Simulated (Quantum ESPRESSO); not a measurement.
# Monolayer GaS: surface electronic structure, part 6 of 9

Wanted: the bands by layer, the work function or ionisation potential, and valence spectra of monolayer GaS.

Quantum ESPRESSO 7.5; DFT, PBE, plane waves, ultrasoft GBRV pseudopotentials, scalar-relativistic (the session's first sound run).

So far. Step 2 (The crystal that the slab is cut from: self-consistent …): At this level the gap is 1.58 eV on the k-mesh of the self-consistent run, which can miss the band edges.

### 8. Projected DOS and spectra

projwfc.x splits the states by atom and shell, which the spectra need, since each shell has its own cross section.

Input file projwfc.in:

```
&projwfc
  prefix = 'pes'
  outdir = './tmp'
  filpdos = 'pes'
  ngauss = 0
  degauss = 0.00882
  DeltaE = 0.05
  Emin = -29.87
  Emax = 12.13
/
```

Started as:

```bash
$ OMP_NUM_THREADS=1 mpirun -n 8 projwfc.x -in projwfc.in > projwfc.out
```

The log of the run:

```text
[banner, memory and clock lines left out]
Program PROJWFC v.7.5 starts

          URL

     ./tmp/pes.save/

     IMPORTANT: XC functional enforced from input :
     Exchange-correlation= PBE
                           (   1   4   3   4   0   0   0)
     Any further DFT definition will be discarded
     Please, verify this is what you really want

     negative rho (up, down):  3.275E-04 0.000E+00

     Gaussian broadening (read from input): ngauss,degauss=   0    0.008820

     Calling projwave ....
     one sub-group per band group will be used

     linear algebra parallelized on   4 procs

  Problem Sizes
  natomwfc =           32
  nx       =           16
  nbnd     =           33
  nkstot   =           19
  npwx     =          827
  nkb      =           72

     Atomic states used for projection
     (read from pseudopotential files):

     state #   1: atom   1 (S  ), wfc  1 (l=0 m= 1)
     state #   2: atom   1 (S  ), wfc  2 (l=1 m= 1)
     state #   3: atom   1 (S  ), wfc  2 (l=1 m= 2)
     state #   4: atom   1 (S  ), wfc  2 (l=1 m= 3)
     state #   5: atom   2 (Ga ), wfc  1 (l=1 m= 1)
     state #   6: atom   2 (Ga ), wfc  1 (l=1 m= 2)
     state #   7: atom   2 (Ga ), wfc  1 (l=1 m= 3)
     state #   8: atom   2 (Ga ), wfc  2 (l=2 m= 1)
     state #   9: atom   2 (Ga ), wfc  2 (l=2 m= 2)
     state #  10: atom   2 (Ga ), wfc  2 (l=2 m= 3)
     state #  11: atom   2 (Ga ), wfc  2 (l=2 m= 4)
     state #  12: atom   2 (Ga ), wfc  2 (l=2 m= 5)
     state #  13: atom   2 (Ga ), wfc  3 (l=0 m= 1)
     state #  14: atom   2 (Ga ), wfc  4 (l=1 m= 1)
     state #  15: atom   2 (Ga ), wfc  4 (l=1 m= 2)
     state #  16: atom   2 (Ga ), wfc  4 (l=1 m= 3)
     state #  17: atom   3 (Ga ), wfc  1 (l=1 m= 1)
     state #  18: atom   3 (Ga ), wfc  1 (l=1 m= 2)
     state #  19: atom   3 (Ga ), wfc  1 (l=1 m= 3)
     state #  20: atom   3 (Ga ), wfc  2 (l=2 m= 1)
     state #  21: atom   3 (Ga ), wfc  2 (l=2 m= 2)
     state #  22: atom   3 (Ga ), wfc  2 (l=2 m= 3)
     state #  23: atom   3 (Ga ), wfc  2 (l=2 m= 4)
     state #  24: atom   3 (Ga ), wfc  2 (l=2 m= 5)
     state #  25: atom   3 (Ga ), wfc  3 (l=0 m= 1)
     state #  26: atom   3 (Ga ), wfc  4 (l=1 m= 1)
     state #  27: atom   3 (Ga ), wfc  4 (l=1 m= 2)
     state #  28: atom   3 (Ga ), wfc  4 (l=1 m= 3)
     state #  29: atom   4 (S  ), wfc  1 (l=0 m= 1)
     state #  30: atom   4 (S  ), wfc  2 (l=1 m= 1)
     state #  31: atom   4 (S  ), wfc  2 (l=1 m= 2)
     state #  32: atom   4 (S  ), wfc  2 (l=1 m= 3)

 k =   0.0000000000  0.0000000000  0.0000000000
==== e(   1) =   -94.89572 eV ====
     psi = 0.250*[#   6]+0.250*[#   7]+0.250*[#  18]+0.250*[#  19]
    |psi|^2 = 1.000
==== e(   2) =   -94.89572 eV ====
     psi = 0.250*[#   6]+0.250*[#   7]+0.250*[#  18]+0.250*[#  19]
    |psi|^2 = 1.000
==== e(   3) =   -94.89442 eV ====
     psi = 0.250*[#   6]+0.250*[#   7]+0.250*[#  18]+0.250*[#  19]
    |psi|^2 = 1.000
==== e(   4) =   -94.89442 eV ====
     psi = 0.250*[#   6]+0.250*[#   7]+0.250*[#  18]+0.250*[#  19]
    |psi|^2 = 1.000
==== e(   5) =   -94.85738 eV ====
     psi = 0.500*[#   5]+0.500*[#  17]
    |psi|^2 = 1.000
==== e(   6) =   -94.84331 eV ====
     psi = 0.500*[#   5]+0.500*[#  17]
    |psi|^2 = 1.000
==== e(   7) =   -15.51875 eV ====
     psi = 0.472*[#   8]+0.472*[#  20]+0.019*[#   1]+0.019*[#  29]+0.004*[#  13]
          +0.004*[#  25]+0.003*[#   2]+0.003*[#  30]+0.002*[#  14]+0.002*[#  26]

    |psi|^2 = 1.000
==== e(   8) =   -15.37964 eV ====
     psi = 0.125*[#  11]+0.125*[#  12]+0.125*[#  23]+0.125*[#  24]+0.123*[#   9]
          +0.123*[#  10]+0.123*[#  21]+0.123*[#  22]+0.002*[#   3]+0.002*[#   4]
          +0.002*[#  31]+0.002*[#  32]
    |psi|^2 = 0.999
==== e(   9) =   -15.37964 eV ====
     psi = 0.125*[#  11]+0.125*[#  12]+0.125*[#  23]+0.125*[#  24]+0.123*[#   9]
          +0.123*[#  10]+0.123*[#  21]+0.123*[#  22]+0.002*[#   3]+0.002*[#   4]
          +0.002*[#  31]+0.002*[#  32]
    |psi|^2 = 0.999
==== e(  10) =   -15.32058 eV ====
     psi = 0.232*[#  11]+0.232*[#  12]+0.232*[#  23]+0.232*[#  24]+0.017*[#   9]
          +0.017*[#  10]+0.017*[#  21]+0.017*[#  22]+0.002*[#   3]+0.002*[#   4]
          +0.002*[#  31]+0.002*[#  32]
    |psi|^2 = 1.000
==== e(  11) =   -15.32058 eV ====
     psi = 0.232*[#  11]+0.232*[#  12]+0.232*[#  23]+0.232*[#  24]+0.017*[#   9]
          +0.017*[#  10]+0.017*[#  21]+0.017*[#  22]+0.002*[#   3]+0.002*[#   4]
          +0.002*[#  31]+0.002*[#  32]
    |psi|^2 = 1.000
==== e(  12) =   -15.29679 eV ====
     psi = 0.126*[#   9]+0.126*[#  10]+0.126*[#  21]+0.126*[#  22]+0.123*[#  11]
          +0.123*[#  12]+0.123*[#  23]+0.123*[#  24]
    |psi|^2 = 1.000
==== e(  13) =   -15.29679 eV ====
     psi = 0.126*[#   9]+0.126*[#  10]+0.126*[#  21]+0.126*[#  22]+0.123*[#  11]
          +0.123*[#  12]+0.123*[#  23]+0.123*[#  24]
    |psi|^2 = 1.000
==== e(  14) =   -15.24825 eV ====
     psi = 0.401*[#   8]+0.401*[#  20]+0.062*[#   1]+0.062*[#  29]+0.022*[#  13]
          +0.022*[#  25]+0.010*[#  14]+0.010*[#  26]+0.005*[#   2]+0.005*[#  30]

    |psi|^2 = 1.000
==== e(  15) =   -15.14877 eV ====
     psi = 0.233*[#   9]+0.233*[#  10]+0.233*[#  21]+0.233*[#  22]+0.017*[#  11]
          +0.017*[#  12]+0.017*[#  23]+0.017*[#  24]
    |psi|^2 = 1.000
==== e(  16) =   -15.14877 eV ====
     psi = 0.233*[#   9]+0.233*[#  10]+0.233*[#  21]+0.233*[#  22]+0.017*[#  11]
          +0.017*[#  12]+0.017*[#  23]+0.017*[#  24]
    |psi|^2 = 1.000
[...]
psi = 0.318*[#   1]+0.318*[#  29]+0.140*[#  13]+0.140*[#  25]+0.026*[#   8]
          +0.026*[#  20]+0.010*[#  14]+0.010*[#  26]+0.007*[#   2]+0.007*[#  30]

[...]
psi = 0.271*[#   1]+0.271*[#  29]+0.096*[#   8]+0.096*[#  20]+0.070*[#  14]
          +0.070*[#  26]+0.060*[#  13]+0.060*[#  25]+0.002*[#   2]+0.002*[#  30]

[...]
psi = 0.173*[#  14]+0.173*[#  26]+0.157*[#  13]+0.157*[#  25]+0.112*[#   2]
          +0.112*[#  30]+0.056*[#   1]+0.056*[#  29]
[...]
psi = 0.340*[#   2]+0.340*[#  30]+0.110*[#  13]+0.110*[#  25]+0.042*[#   1]
          +0.042*[#  29]+0.004*[#  14]+0.004*[#  26]+0.003*[#   8]+0.003*[#  20]

[...]
psi = 0.220*[#   3]+0.220*[#   4]+0.220*[#  31]+0.220*[#  32]+0.026*[#  15]
          +0.026*[#  16]+0.026*[#  27]+0.026*[#  28]+0.001*[#  11]+0.001*[#  12]
          +0.001*[#  23]+0.001*[#  24]
[...]
psi = 0.220*[#   3]+0.220*[#   4]+0.220*[#  31]+0.220*[#  32]+0.026*[#  15]
          +0.026*[#  16]+0.026*[#  27]+0.026*[#  28]+0.001*[#  11]+0.001*[#  12]
          +0.001*[#  23]+0.001*[#  24]
[...]
+0.007*[#  30]
[...]
+0.007*[#  30]
[...]
+0.001*[#   3]+0.001*[#   4]+0.001*[#  31]+0.001*[#  32]
[...]
psi = 0.005*[#  14]+0.005*[#  26]+0.001*[#  13]+0.001*[#  25]
[...]
k =   0.0000000000  0.2886751342  0.0000000000
[...]
psi = 0.250*[#   6]+0.250*[#   7]+0.250*[#  18]+0.250*[#  19]
[...]
psi = 0.250*[#   6]+0.250*[#   7]+0.250*[#  18]+0.250*[#  19]
[...]
psi = 0.500*[#   5]+0.500*[#  17]
[...]
psi = 0.500*[#   5]+0.500*[#  17]
[...]
+0.002*[#   1]+0.002*[#  29]+0.001*[#  13]+0.001*[#  25]
[...]
+0.002*[#  13]+0.002*[#  25]+0.001*[#   1]+0.001*[#  29]
[...]
+0.004*[#   1]+0.004*[#  29]+0.002*[#   8]+0.002*[#  20]
[...]
+0.002*[#   3]+0.002*[#   4]+0.002*[#  31]+0.002*[#  32]
[...]
k =   0.0000000000  0.3849001790  0.0000000000
[...]
psi = 0.500*[#   5]+0.500*[#  17]
[...]
psi = 0.500*[#   5]+0.500*[#  17]
[...]
+0.005*[#  14]+0.005*[#  26]+0.003*[#   2]+0.003*[#  30]
[...]
+0.001*[#   4]+0.001*[#  29]+0.001*[#  31]+0.001*[#  32]
[...]
k =   0.0000000000  0.4811252237  0.0000000000
[...]
psi = 0.500*[#   5]+0.500*[#  17]
[...]
psi = 0.500*[#   5]+0.500*[#  17]
[...]
+0.002*[#  31]+0.002*[#  32]+0.002*[#   2]+0.002*[#  30]
[...]
+0.002*[#   8]+0.002*[#  20]+0.002*[#  31]+0.002*[#  32]
[...]
k =   0.0000000000 -0.5773502684  0.0000000000
[...]
psi = 0.500*[#   5]+0.500*[#  17]
[...]
+0.015*[#  27]+0.015*[#  28]+0.002*[#   1]+0.002*[#  29]
[...]
+0.013*[#  15]+0.013*[#  16]+0.013*[#  27]+0.013*[#  28]
[...]
+0.002*[#  15]+0.002*[#  16]+0.002*[#  27]+0.002*[#  28]
[...]
k =   0.0833333333  0.1443375672  0.0000000000
[...]
k =   0.0833333333  0.2405626120  0.0000000000
[...]
k =   0.0833333333  0.3367876567  0.0000000000
[...]
k =   0.0833333333  0.4330127015  0.0000000000
[...]
psi = 0.500*[#   5]+0.500*[#  17]
[...]
psi = 0.500*[#   5]+0.500*[#  17]
[...]
k =   0.0833333333  0.5292377462  0.0000000000
[...]
psi = 0.500*[#   5]+0.500*[#  17]
[...]
psi = 0.500*[#   5]+0.500*[#  17]
[...]
+0.009*[#  22]+0.001*[#  13]+0.001*[#  25]
[...]
+0.044*[#  10]+0.044*[#  21]+0.044*[#  22]
[...]
+0.029*[#  10]+0.029*[#  21]+0.029*[#  22]
[...]
+0.051*[#  12]+0.051*[#  23]+0.051*[#  24]
[...]
k =   0.1666666667  0.2886751345  0.0000000000
[...]
psi = 0.250*[#   6]+0.250*[#   7]+0.250*[#  18]+0.250*[#  19]
[...]
psi = 0.250*[#   6]+0.250*[#   7]+0.250*[#  18]+0.250*[#  19]
[...]
psi = 0.250*[#   6]+0.250*[#   7]+0.250*[#  18]+0.250*[#  19]
[...]
psi = 0.250*[#   6]+0.250*[#   7]+0.250*[#  18]+0.250*[#  19]
[...]
psi = 0.500*[#   5]+0.500*[#  17]
[...]
psi = 0.500*[#   5]+0.500*[#  17]
[...]
+0.001*[#   1]+0.001*[#  29]+0.001*[#  13]+0.001*[#  25]
[...]
+0.001*[#   3]+0.001*[#   4]+0.001*[#  31]+0.001*[#  32]
[...]
+0.111*[#  10]+0.111*[#  21]+0.111*[#  22]
[...]
+0.001*[#   3]+0.001*[#   4]+0.001*[#  31]+0.001*[#  32]
[...]
+0.003*[#   1]+0.003*[#  29]
[...]
+0.001*[#  13]+0.001*[#  25]
[...]
+0.002*[#  30]
[...]
+0.005*[#  28]
[...]
+0.008*[#  28]
[...]
+0.036*[#  27]+0.036*[#  28]+0.002*[#  13]+0.002*[#  25]
[...]
+0.002*[#   1]+0.002*[#  29]
[...]
+0.007*[#  29]+0.001*[#   8]+0.001*[#  20]
[...]
+0.001*[#  10]+0.001*[#  21]+0.001*[#  22]
[...]
+0.002*[#  28]+0.001*[#   8]+0.001*[#  20]
[...]
+0.006*[#  26]
[...]
+0.001*[#  15]+0.001*[#  16]+0.001*[#  27]+0.001*[#  28]
[...]
+0.003*[#  25]
[...]
+0.001*[#  25]
[...]
+0.007*[#  30]
[...]
+0.013*[#  31]+0.013*[#  32]+0.003*[#  13]+0.003*[#  25]
[...]
+0.003*[#  13]+0.003*[#  25]
[...]
k =   0.1666666667  0.3849001792  0.0000000000
[...]
psi = 0.250*[#   6]+0.250*[#   7]+0.250*[#  18]+0.250*[#  19]
[...]
psi = 0.250*[#   6]+0.250*[#   7]+0.250*[#  18]+0.250*[#  19]
[...]
psi = 0.250*[#   6]+0.250*[#   7]+0.250*[#  18]+0.250*[#  19]
[...]
psi = 0.250*[#   6]+0.250*[#   7]+0.250*[#  18]+0.250*[#  19]
[...]
psi = 0.500*[#   5]+0.500*[#  17]
[...]
psi = 0.500*[#   5]+0.500*[#  17]
[...]
+0.001*[#  14]+0.001*[#  26]
[...]
+0.002*[#  26]+0.002*[#  30]
[...]
+0.001*[#  13]+0.001*[#  25]
[...]
+0.001*[#   3]+0.001*[#   4]+0.001*[#  31]+0.001*[#  32]
[...]
|psi|^2 = 1.000
==== e(  12) =   -15.27233 eV ====
     psi = 0.218*[#  11]+0.218*[#  12]+0.218*[#  23]+0.218*[#  24]+0.030*[#   9]
[...]
|psi|^2 = 0.999
==== e(  13) =   -15.26662 eV ====
     psi = 0.208*[#  11]+0.208*[#  12]+0.208*[#  23]+0.208*[#  24]+0.041*[#   9]
[...]
|psi|^2 = 1.000
==== e(  14) =   -15.19951 eV ====
     psi = 0.162*[#   9]+0.162*[#  10]+0.162*[#  21]+0.162*[#  22]+0.084*[#  11]
[...]
+0.002*[#   1]+0.002*[#  29]
    |psi|^2 = 1.000
==== e(  15) =   -15.15907 eV ====
     psi = 0.206*[#   9]+0.206*[#  10]+0.206*[#  21]+0.206*[#  22]+0.043*[#  11]
[...]
|psi|^2 = 1.000
==== e(  16) =   -15.04489 eV ====
     psi = 0.481*[#   8]+0.481*[#  20]+0.004*[#  11]+0.004*[#  12]+0.004*[#  23]
[...]
|psi|^2 = 1.000
==== e(  17) =   -13.32571 eV ====
     psi = 0.312*[#   1]+0.312*[#  29]+0.044*[#  13]+0.044*[#  25]+0.035*[#  15]
          +0.035*[#  16]+0.035*[#  27]+0.035*[#  28]+0.016*[#  11]+0.016*[#  12]
          +0.016*[#  23]+0.016*[#  24]+0.013*[#   9]+0.013*[#  10]+0.013*[#  21]
          +0.013*[#  22]+0.005*[#   3]+0.005*[#   4]+0.005*[#  31]+0.005*[#  32]
          +0.004*[#  14]+0.004*[#  26]+0.002*[#   2]+0.002*[#  30]
    |psi|^2 = 0.999
==== e(  18) =   -13.15592 eV ====
     psi = 0.318*[#   1]+0.318*[#  29]+0.028*[#  15]+0.028*[#  16]+0.028*[#  27]
          +0.028*[#  28]+0.026*[#  13]+0.026*[#  25]+0.022*[#  14]+0.022*[#  26]
          +0.019*[#   9]+0.019*[#  10]+0.019*[#  21]+0.019*[#  22]+0.014*[#  11]
          +0.014*[#  12]+0.014*[#  23]+0.014*[#  24]+0.004*[#   8]+0.004*[#  20]
          +0.004*[#   3]+0.004*[#   4]+0.004*[#  31]+0.004*[#  32]+0.001*[#   2]
          +0.001*[#  30]
    |psi|^2 = 0.999
==== e(  19) =    -7.42272 eV ====
     psi = 0.245*[#  13]+0.245*[#  25]+0.073*[#   3]+0.073*[#   4]+0.073*[#  31]
          +0.073*[#  32]+0.051*[#   1]+0.051*[#  29]+0.020*[#  14]+0.020*[#  26]
          +0.019
```

Run time: 1 s. Hardware: 8 MPI ranks of Arm Neoverse V2, shared host.

Numbers from this step:

```yaml
gap_from_the_dos_mesh: 2.569 eV
share_of_occupied_states_in_no_projected_shell: 0.0025 of the occupied states in the window
```

The DOS has structure finer than the step of the table below, so its rows give means over 0.5 eV, whole bins alone (the curve runs from -16.1 to 6.46 eV). Peaks (eV: height): total -13.94: 43.3, -2.24: 5.58, 5.86: 6.22; S 3p -3.34: 2.81, -2.24: 4.24, -1.74: 4.11, -1.14: 2.08; Ga 4p -3.34: 1.34, 2.86: 1.19, 5.06: 2.40, 5.86: 2.84; S 3s -14.24: 1.46, -11.54: 2.82, -5.84: 0.393; Ga 4s -6.54: 1.22, -5.84: 1.48, -3.34: 0.375, 3.86: 1.65.

DOS against E, zero at the valence-band maximum; means over each step; values in states/eV/cell:

| E (eV) | total | S 3p | Ga 4p | S 3s | Ga 4s | Ga 3d |
| --- | --- | --- | --- | --- | --- | --- |
| -15.0 | 0 | 0 | 0 | 0 | 0 | 0 |
| -14.5 | 3.80 | 0.0139 | 0.0576 | 0.353 | 0.0155 | 3.35 |
| -14.0 | 31.2 | 0.0852 | 0.103 | 0.468 | 0.0525 | 30.5 |
| -13.5 | 5.12 | 0.00957 | 0.00862 | 0.0658 | 0.0312 | 5.00 |
| -13.0 | 0.905 | 0.0181 | 0.0902 | 0.519 | 0.160 | 0.117 |
| -12.5 | 1.51 | 0.0375 | 0.205 | 0.873 | 0.185 | 0.203 |
| -12.0 | 2.11 | 0.0432 | 0.317 | 1.32 | 0.157 | 0.271 |
| -11.5 | 3.20 | 0.0265 | 0.491 | 2.18 | 0.0946 | 0.409 |
| -11.0 | 0.185 | 6.0e-4 | 0.0280 | 0.131 | 0.00145 | 0.0244 |
| -10.5 | 0 | 0 | 0 | 0 | 0 | 0 |
| -10.0 | 0 | 0 | 0 | 0 | 0 | 0 |
| -9.5 | 0 | 0 | 0 | 0 | 0 | 0 |
| -9.0 | 0 | 0 | 0 | 0 | 0 | 0 |
| -8.5 | 0 | 0 | 0 | 0 | 0 | 0 |
| -8.0 | 0 | 0 | 0 | 0 | 0 | 0 |
| -7.5 | 0 | 0 | 0 | 0 | 0 | 0 |
| -7.0 | 0.107 | 0.0440 | 0.00603 | 0.00142 | 0.0540 | 3.7e-4 |
| -6.5 | 1.69 | 0.660 | 0.0748 | 0.0535 | 0.884 | 0.00655 |
| -6.0 | 2.33 | 0.784 | 0.380 | 0.222 | 0.920 | 0.00928 |
| -5.5 | 1.76 | 0.815 | 0.271 | 0.0911 | 0.564 | 0.00582 |
| -5.0 | 0.583 | 0.309 | 0.0685 | 0.0413 | 0.157 | 0.00307 |
| -4.5 | 0.466 | 0.249 | 0.0430 | 0.0482 | 0.120 | 0.00275 |
| -4.0 | 0.659 | 0.376 | 0.145 | 0.0418 | 0.0894 | 0.00303 |
| -3.5 | 2.50 | 1.48 | 0.668 | 0.108 | 0.215 | 0.00985 |
| -3.0 | 2.46 | 1.51 | 0.761 | 0.0638 | 0.103 | 0.00954 |
| -2.5 | 2.61 | 1.84 | 0.652 | 0.0439 | 0.0483 | 0.0122 |
| -2.0 | 4.76 | 3.75 | 0.808 | 0.0733 | 0.0825 | 0.0237 |
| -1.5 | 2.92 | 2.31 | 0.494 | 0.0409 | 0.0438 | 0.0145 |
| -1.0 | 2.58 | 1.62 | 0.746 | 0.0254 | 0.160 | 0.0119 |
| -0.5 | 1.20 | 0.710 | 0.354 | 0.0162 | 0.105 | 0.00412 |
| 0.0 | 1.36 | 0.901 | 0.320 | 0.00851 | 0.111 | 0.00469 |
| 0.5 | 0.00401 | 0.00275 | 8.7e-4 | 1.6e-5 | 3.0e-4 | 0 |
| 1.0 | 0 | 0 | 0 | 0 | 0 | 0 |
| 1.5 | 0 | 0 | 0 | 0 | 0 | 0 |
| 2.0 | 4.6e-5 | 1.2e-5 | 2.3e-5 | 4.5e-6 | 2.7e-6 | 0 |
| 2.5 | 0.491 | 0.136 | 0.227 | 0.0407 | 0.0456 | 0.00157 |
| 3.0 | 2.66 | 0.843 | 0.999 | 0.131 | 0.468 | 0.00699 |
| 3.5 | 2.61 | 0.841 | 0.554 | 0.104 | 0.932 | 0.00326 |
| 4.0 | 2.07 | 0.615 | 0.435 | 0.0751 | 0.822 | 0.00159 |
| 4.5 | 0.408 | 0.0598 | 0.214 | 0.0234 | 0.0498 | 5.1e-4 |
| 5.0 | 3.43 | 0.548 | 1.84 | 0.177 | 0.146 | 0.00415 |
| 5.5 | 3.66 | 0.595 | 1.93 | 0.136 | 0.191 | 0.00332 |
| 6.0 | 4.49 | 0.737 | 2.02 | 0.0882 | 0.193 | 0.00292 |

Simulated valence spectra by photon energy, shown to 13 eV, since a deeper line would dwarf them at some energies; the 100 % can be that line's tail at the edge; this run's widths, added to any smearing of the DOS itself: Gaussian 0.3 eV, Lorentzian 0.05 eV plus 0.03 an eV of depth. Table of intensity by binding energy, zero at the valence-band maximum; values in % of the maximum within 13 eV:

| binding energy (eV) | 21.2 eV | 100 eV | 150 eV | 1486.7 eV | 9251.7 eV |
| --- | --- | --- | --- | --- | --- |
| -1 | 0.578 | 0.616 | 0.561 | 0.624 | 0.402 |
| 0 | 29.2 | 12.1 | 9.21 | 13.4 | 13.3 |
| 1 | 49.5 | 20.0 | 15.3 | 22.6 | 20.5 |
| 2 | 98.6 | 40.8 | 30.7 | 38.3 | 23.8 |
| 3 | 45.4 | 18.7 | 14.4 | 21.9 | 19.7 |
| 4 | 13.4 | 6.81 | 5.38 | 9.22 | 12.3 |
| 5 | 11.0 | 6.49 | 5.21 | 10.2 | 17.9 |
| 6 | 22.3 | 13.8 | 11.0 | 29.9 | 65.8 |
| 7 | 3.73 | 3.81 | 3.36 | 6.15 | 11.6 |
| 8 | 0.517 | 2.76 | 2.71 | 2.96 | 2.21 |
| 9 | 0.252 | 3.83 | 3.80 | 3.94 | 2.26 |
| 10 | 0.157 | 6.31 | 6.25 | 6.82 | 4.28 |
| 11 | - | 18.2 | 17.4 | 26.4 | 27.7 |
| 12 | - | 47.7 | 45.2 | 72.4 | 81.8 |

Maxima picked by a test of local sharpness, so broad peaks and shoulders can be missing; peaks within 0.45 eV of a curve's cut are left out. Valence peaks, by row:

| photon energy (eV) | binding energy (eV) | height (% of the maximum within 13 eV) | main shell | its share (%) |
| --- | --- | --- | --- | --- |
| 21.2 | 5.767 | 29.17 | S 3p | 87.61 |
| 21.2 | 3.267 | 58.29 | S 3p | 86.84 |
| 21.2 | 1.867 | 100 | S 3p | 94.19 |
| 21.2 | 1.167 | 54.35 | S 3p | 88.62 |
| 21.2 | 0.117 | 33.23 | S 3p | 89.74 |
| 100 | 13.97 | 972.1 | Ga 3d | 99.57 |
| 100 | 11.72 | 48.5 | Ga 3d | 66.52 |
| 100 | 5.767 | 16.64 | S 3p | 62.54 |
| 100 | 3.267 | 24.24 | S 3p | 85.01 |
| 100 | 1.867 | 41.46 | S 3p | 92.48 |
| 100 | 0.117 | 13.66 | S 3p | 88.86 |
| 150 | 13.97 | 985.4 | Ga 3d | 99.67 |
| 150 | 5.767 | 13.13 | S 3p | 58.34 |
| 150 | 3.267 | 18.54 | S 3p | 81.8 |
| 150 | 1.867 | 31.22 | S 3p | 90.39 |
| 150 | 0.117 | 10.41 | S 3p | 85.8 |
| 1487 | 13.97 | 835.4 | Ga 3d | 98.48 |
| 1487 | 11.67 | 81.06 | S 3s | 60.81 |
| 1487 | 5.817 | 34.91 | Ga 4s | 47.37 |
| 1487 | 4.467 | 8.355 | Ga 4s | 31.03 |
| 1487 | 3.267 | 30.19 | S 3p | 50.75 |
| 1487 | 1.917 | 38.4 | S 3p | 73.88 |
| 1487 | 1.117 | 24.31 | S 3p | 59.22 |
| 1487 | 0.117 | 15.46 | S 3p | 58.38 |
| 9252 | 13.97 | 137.5 | Ga 3d | 83.55 |
| 9252 | 11.62 | 100 | S 3s | 87.05 |
| 9252 | 6.417 | 54.24 | Ga 4s | 87.69 |
| 9252 | 5.817 | 74.82 | Ga 4s | 77.33 |
| 9252 | 4.467 | 13.61 | Ga 4s | 66.64 |
| 9252 | 3.317 | 31.74 | Ga 4s | 43.95 |
| 9252 | 2.117 | 24.25 | S 3p | 37.49 |
| 9252 | 1.117 | 21.63 | Ga 4s | 45.97 |
| 9252 | 0.117 | 15.68 | Ga 4s | 57.38 |

(Continued in part 7 of 9.)

[Logs are printed without paths, hosts, clocks, repeated set-up lines and the standing remarks that a program may print on its own settings, such as how far it seeks lower states.]

[Hosts, paths, dates, database ids (printed as entryN), source tags and the programs' standing remarks are cut or masked in the printed files.]

[Maps of the electrostatic potential energy from the unnamed code leave out the sawtooth potential of an applied field or a dipole correction, so their vacuum need not be flat; work functions include it.]
